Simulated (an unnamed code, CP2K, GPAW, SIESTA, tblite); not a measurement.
# CP2K on liquid (Na,Li)Cl at 1300 K (154 atoms): settings against a plane-wave reference

Wanted: CP2K inputs and outputs for liquid (Na,Li)Cl at 1300 K (154 atoms), checked against a plane-wave reference.

Calculated with CP2K 2026.2; the method is named at each step.

**1. Starting point**

The cell holds 154 atoms: 36 Na, 41 Li and 77 Cl. Cell: a = 16.352 Å, b = 16.352 Å, c = 16.352 Å, α = 90.0°, β = 90.0°, γ = 90.0°. 154 atoms (36 Na, 41 Li, 77 Cl) placed at random at 1.46 g/cm³, melted at 1800 K for 10 ps at fixed volume with the Lennard-Jones and Coulomb ion parameters for SPC/E (Joung and Cheatham, J. Phys. Chem. B 112, 9020 (2008)), full charges. Snapshot at the end of a hold of 20 ps at 1300 K and fixed volume. Then every atom was moved at random, 0.03 Å r.m.s. a Cartesian component.

The yardstick, on the same geometry:

- method: Kohn-Sham DFT, PBE, PAW, plane waves (unnamed code); cutoff 420 eV, Γ point, fermi-dirac smearing of 0.05 eV; PAW set soft_2
- r.m.s. force component: 0.3027 eV/Å
- longest force: 1.62 eV/Å
- pressure: -1.353 GPa
- gap (highest filled to lowest empty level): 3.105 eV
- SCF cycles: 7
- time: 62 s on 8 threads of Arm Neoverse V2, shared host
- CPU time: 8 min

**2. GFN1-xTB, OT DIIS**

Method: GFN1-xTB tight binding (the program's own implementation), orbital transformation.

input.inp

```
&GLOBAL
  PROJECT cell
  RUN_TYPE ENERGY_FORCE
  PRINT_LEVEL LOW
&END GLOBAL
&FORCE_EVAL
  METHOD QS
  STRESS_TENSOR ANALYTICAL
  &DFT
    &QS
      METHOD XTB
      &XTB
        GFN_TYPE 1
        DO_EWALD T
        CHECK_ATOMIC_CHARGES F
      &END XTB
    &END QS
    &SCF
      SCF_GUESS ATOMIC
      EPS_SCF 1.0E-06
      MAX_SCF 30
      &OT
        MINIMIZER DIIS
        PRECONDITIONER FULL_SINGLE_INVERSE
      &END OT
      &OUTER_SCF
        EPS_SCF 1.0E-06
        MAX_SCF 8
      &END OUTER_SCF
      &PRINT
        &RESTART OFF
        &END RESTART
      &END PRINT
    &END SCF
    &PRINT
      &MULLIKEN ON
      &END MULLIKEN
      &MO_CUBES
        NHOMO 1
        NLUMO 4
        WRITE_CUBE F
      &END MO_CUBES
    &END PRINT
  &END DFT
  &SUBSYS
    &CELL
      A 16.35220 0.00000 0.00000
      B 0.00000 16.35220 0.00000
      C 0.00000 0.00000 16.35220
    &END CELL
    &COORD
      SCALED
      Na 0.55455 0.31994 0.63536
      Na 0.05328 0.69232 0.03039
      Na 0.02162 0.92833 0.20210
      Na 0.23194 0.81748 0.14556
      Na 0.22729 0.65575 0.91900
      Na 0.31449 0.61869 0.12129
      Na 0.38375 0.82647 0.87918
      Na 0.85501 0.72759 0.60667
      Na 0.60551 0.00308 0.13833
      Na 0.05947 0.27163 0.88545
      Na 0.97872 0.55239 0.44536
      Na 0.47303 0.07974 0.67339
      Na 0.89999 0.30269 0.43951
      Na 0.03200 0.87887 0.87064
      Na 0.71081 0.14943 0.62967
      Na 0.42978 0.81574 0.58837
      Na 0.50795 0.63656 0.95713
      Na 0.41987 0.26048 0.22707
      Na 0.48224 0.73280 0.36778
      Na 0.11936 0.56113 0.58502
      Na 0.86529 0.24795 0.81636
      Na 0.46234 0.46848 0.40950
      Na 0.61527 0.36425 0.84481
      Na 0.47436 0.56414 0.67300
      Na 0.25604 0.15354 0.89326
      Na 0.74848 0.67716 0.10571
      Na 0.41981 0.88464 0.07732
      Na 0.03071 0.06249 0.46819
      Na 0.98234 0.26734 0.11993
      Na 0.17905 0.37155 0.38221
      Na 0.39646 0.14415 0.46744
      Na 0.02086 0.08464 0.71667
      Na 0.12136 0.85853 0.60964
      Na 0.68288 0.89047 0.93452
      Na 0.58000 0.26564 0.05231
      Na 0.68118 0.28829 0.29498
      Li 0.92930 0.86577 0.36628
      Li 0.14548 0.79917 0.41126
      Li 0.84824 0.10512 0.25255
      Li 0.38491 0.28926 0.81046
      Li 0.51854 0.86983 0.78574
      Li 0.06704 0.32713 0.63729
      Li 0.06502 0.09184 0.03472
      Li 0.17718 0.52292 0.21894
      Li 0.78664 0.13539 0.04140
      Li 0.95602 0.68593 0.21723
      Li 0.55998 0.47951 0.15440
      Li 0.31086 0.90796 0.38973
      Li 0.17602 0.14316 0.58009
      Li 0.58573 0.13129 0.87463
      Li 0.35306 0.41225 0.99858
      Li 0.16566 0.14171 0.28835
      Li 0.82906 0.98140 0.82087
      Li 0.37707 0.08743 0.99420
      Li 0.79426 0.68897 0.33342
      Li 0.21719 0.95088 0.80286
[... 94 atom lines left out ...]
      Cl 0.07030 0.41829 0.49504
      Cl 0.55087 0.18516 0.29986
      Cl 0.36824 0.23026 0.07236
      Cl 0.13365 0.28190 0.23150
    &END COORD
  &END SUBSYS
  &PRINT
    &FORCES ON
    &END FORCES
    &STRESS_TENSOR ON
    &END STRESS_TENSOR
  &END PRINT
&END FORCE_EVAL
```

Launch:

```
OMP_NUM_THREADS=2 cp2k.psmp -i input.inp > output.txt
```

Numbers of over 12 decimals in the logs are rounded to 6 here.

Log:

```text
CP2K| version string:                                       CP2K version 2026.2
 CP2K| Input file name                                                 input.inp
 GLOBAL| Basis set file name                                           BASIS_SET
 GLOBAL| Potential file name                                           POTENTIAL
 GLOBAL| Run type                                                   ENERGY_FORCE
 GLOBAL| Total number of message passing processes                             1
 GLOBAL| Number of threads for this process                                    2
                  #####   #####        #          ####### ######
                 #     # #     #      #              #    #     #
                 #     # #           #    ##   ##    #    #     #
                 #     #  #####     #      ## ##     #    ######
                 #   # #       #   #        ###      #    #     #
                 #    #  #     #  #        ## ##     #    #     #
                  #### #  #####  #        ##   ##    #    ######
                                   GFN1-xTB
                                 Version 1.1
                            J. Hutter and A. Hehn
 EWALD| Summation is done by:                                               SPME
 EWALD| Alpha parameter [       ANGSTROM^-1]                              0.3500
 EWALD| Real Space Cutoff [          ANGSTROM]                            9.6398
 EWALD| G-space max. Miller index                         45        45        45
 EWALD| Spline interpolation order                                             6
 TOTAL NUMBERS AND MAXIMUM NUMBERS
  Total number of            - Atomic kinds:                                   3
                             - Atoms:                                        154
                             - Shell sets:                                   385
                             - Shells:                                       385
                             - Primitive Cartesian functions:               2310
                             - Cartesian basis functions:                   1078
                             - Spherical basis functions:                   1001
  Maximum angular momentum of the orbital basis functions:                     2
 SCF PARAMETERS         Density guess:                                    ATOMIC
                        max_scf:                                              30
                        eps_scf:                                        1.00E-06
                        Outer loop SCF in use
                        eps_scf                                         1.00E-06
                        max_scf                                                8
 Extrapolation method: initial_guess
 Number of electrons:                                                        616
 Number of occupied orbitals:                                                308
 Number of molecular orbitals:                                               308
 Number of orbital functions:                                               1001
 Number of independent orbital functions:                                   1001
 SCF WAVEFUNCTION OPTIMIZATION
  ----------------------------------- OT ---------------------------------------
  Minimizer      : DIIS                : direct inversion
                                         in the iterative subspace
                                         using   7 DIIS vectors
                                         safer DIIS on
  Preconditioner : FULL_SINGLE_INVERSE : inversion of
                                         H + eS - 2*(Sc)(c^T*H*c+const)(Sc)^T
  Precond_solver : DEFAULT
  stepsize       :    0.08000000                  energy_gap     :    0.08000000
  eps_taylor     :   0.10000E-15                  max_taylor     :             4
  ----------------------------------- OT ---------------------------------------
  Step     Update method      Convergence         Total energy    Change
     1 OT DIIS     0.80E-01     0.00148525      -362.4444162461 -3.62E+02
     2 OT DIIS     0.80E-01     0.00089867      -362.4872626383 -4.28E-02
     3 OT DIIS     0.80E-01     0.00034903      -362.5132523770 -2.60E-02
     4 OT DIIS     0.80E-01     0.00012398      -362.5176703268 -4.42E-03
     5 OT DIIS     0.80E-01     0.00004031      -362.5181981262 -5.28E-04
     6 OT DIIS     0.80E-01     0.00001711      -362.5182476683 -4.95E-05
     7 OT DIIS     0.80E-01     0.00000569      -362.5182574603 -9.79E-06
     8 OT DIIS     0.80E-01     0.00000184      -362.5182584944 -1.03E-06
     9 OT DIIS     0.80E-01     0.00000067      -362.5182585921 -9.76E-08
  *** SCF run converged in     9 steps ***
  Core Hamiltonian energy:                                   -362.427206
  Repulsive potential energy:                                   0.137298
  Electronic energy:                                            0.077417
  DFTB3 3rd order energy:                                       0.244799
  Dispersion energy:                                           -0.550566
  Correction for halogen bonding:                               0.000000
  Total energy:                                              -362.518259
  outer SCF iter =    1 RMS gradient =   0.67E-06 energy =       -362.5182585921
  outer SCF loop converged in   1 iterations or    9 steps
 MULLIKEN POPULATION ANALYSIS
  # Atom   Element   Kind        Atomic population                    Net charge
       1     Na         1                 0.198939                      0.801061
       2     Na         1                 0.190091                      0.809909
       3     Na         1                 0.203204                      0.796796
       4     Na         1                 0.197720                      0.802280
       5     Na         1                 0.201641                      0.798359
       6     Na         1                 0.206360                      0.793640
[...]
152     Cl         3                 7.697151                     -0.697151
     153     Cl         3                 7.598386                     -0.598386
     154     Cl         3                 7.606412                     -0.606412
 # Total charge                         616.000000                     -0.000000
  Eigenvalues of the occupied subspace spin            1
      -0.79530858     -0.79274606     -0.79186941     -0.78973248
      -0.78904717     -0.78797632     -0.78775889     -0.78695748
      -0.78448721     -0.78405524     -0.78378239     -0.78328069
      -0.78291425     -0.78261048     -0.78203537     -0.78187159
      -0.78157489     -0.78052028     -0.77999583     -0.77973256
      -0.77838815     -0.77724510     -0.77691032     -0.77605007
[...]
-0.29829870     -0.29785903     -0.29681156     -0.29629573
      -0.29548884     -0.29461896     -0.29321005     -0.29257443
      -0.29218132     -0.29091175     -0.29021984     -0.28458193
 Fermi Energy [eV] :   -7.743868
 ENERGY| Total FORCE_EVAL ( QS ) energy [hartree]           -362.518259
 FORCES| Atomic forces [hartree/bohr]
 FORCES|   Atom     x               y               z               |f|
 FORCES|      1 -4.31973525E-03 -3.05739522E-06 -2.15730070E-05   4.31979020E-03
 FORCES|      2 -3.49735692E-03 -1.80293059E-04 -4.22047458E-03   5.48419699E-03
 FORCES|      3  3.40796824E-03 -6.85152556E-04 -1.23595334E-03   3.68934442E-03
 FORCES|      4 -8.41382208E-03  2.07754770E-03  4.35732490E-03   9.70025189E-03
 FORCES|      5 -3.22728007E-03  6.55007823E-03 -2.58979758E-04   7.30656773E-03
 FORCES|      6  4.85318468E-03 -5.36021993E-03 -1.40190781E-03   7.36550777E-03
[...]
FORCES|    152 -4.26710178E-03  3.94744739E-03  8.92744297E-03   1.06531562E-02
 FORCES|    153 -3.76916891E-03 -4.56462845E-03  8.46744945E-04   5.97992008E-03
 FORCES|    154  5.38285650E-03 -1.18080088E-02  5.20693997E-04   1.29875070E-02
 FORCES| Sum     1.21430643E-17 -6.50521303E-16  2.12503626E-16
 FORCES| Total atomic force                                       6.84458334E-16
 STRESS| Analytical stress tensor [bar]
 STRESS|                        x                   y                   z
 STRESS|      x       -3.85125311092E+04  -1.23115427984E+02  -2.06018011232E+03
 STRESS|      y       -1.23115427984E+02  -3.99143603049E+04   1.15096849324E+03
 STRESS|      z       -2.06018011232E+03   1.15096849324E+03  -4.18384687747E+04
 STRESS| 1/3 Trace                                            -4.00884533963E+04
```

Banners, paths, timers and routine set-up lines are dropped from the logs unmarked, and long logs keep their key lines alone; longer cuts are marked.

Numbers from this run, and their distance from the reference:

* r.m.s. force component: 0.2147 eV/Å
* r.m.s. difference of force components: 139.1 meV/Å
* longest difference of force vectors: 656.3 meV/Å
* force difference over r.m.s. force: 45.95 %
* slope of forces against the reference's: 0.646
* correlation of force components: 0.9107
* pressure: -4.009 GPa
* pressure difference: -2.656 GPa

Length of the force difference by element (eV/Å):

```tsv
element	atoms	mean	most
Cl	77	0.21	0.66
Li	41	0.18	0.38
Na	36	0.25	0.59
```

The surroundings of Na11, picked at random, nearest first, numbered as they follow in the input and with coordinates relative to it.

```tsv
atom	x	y	z	distance (Å)	Mulliken charge (e)	Fx	Fy	Fz (eV/Å)
Na11	0.00	0.00	0.00	0.00	0.81	0.01	-0.02	0.16
Cl151	1.50	-2.19	0.81	2.78	-0.70	0.09	-0.07	0.24
Cl87	1.10	-0.30	-2.63	2.87	-0.58	0.20	0.21	-0.02
Cl106	-0.20	0.69	2.86	2.95	-0.63	-0.17	-0.23	0.12
Cl90	2.27	1.92	0.35	2.99	-0.62	0.18	-0.18	0.04
Na20	2.30	0.14	2.28	3.24	0.81	0.10	-0.19	0.05
Li73	2.64	1.35	-1.92	3.54	0.45	-0.05	0.32	-0.06
Cl109	-2.15	-2.57	1.88	3.84	-0.69	-0.14	0.20	0.15
Cl78	-2.09	0.47	-3.29	3.93	-0.53	-0.36	0.52	0.35
Cl120	-3.83	0.58	1.05	4.01	-0.56	-0.29	0.15	-0.04
```

Forces lie 46 % from the reference's.

**3. Outcome**

* force difference from the reference: CP2K GFN1-xTB, OT DIIS, 46 %

**Reading.** Tight binding differs by 46 % (CP2K GFN1-xTB, OT DIIS); it is another model, with fitted parameters of its own, and the xTB methods hold dispersion. Its pressure misses by -2.7 GPa. Periodic xTB results under one method name differ between programs and library versions. The frame stands for 1300 K, but pressures are static and levels are smeared at 580 K. The network of bonds at the start is that of the classical potential that made the cell, and needn't be the one that DFT or experiment would give. The ion parameters were fitted for water, not for melts, so the starting structure of this cell may lie well off the real melt's. The electronic-structure runs sample only Γ, in a cell whose shortest periodic width is 16 Å.

[Also dropped from logs without a mark: logging warnings of Python, and SIESTA's first energy breakdown and zero terms.]

[Logs are printed without paths, hosts, clocks, repeated set-up lines and the standing remarks that a program may print on its own settings, such as how far it seeks lower states.]

[Hosts, paths, dates, database ids (printed as entryN), source tags and the programs' standing remarks are cut or masked in the printed files.]
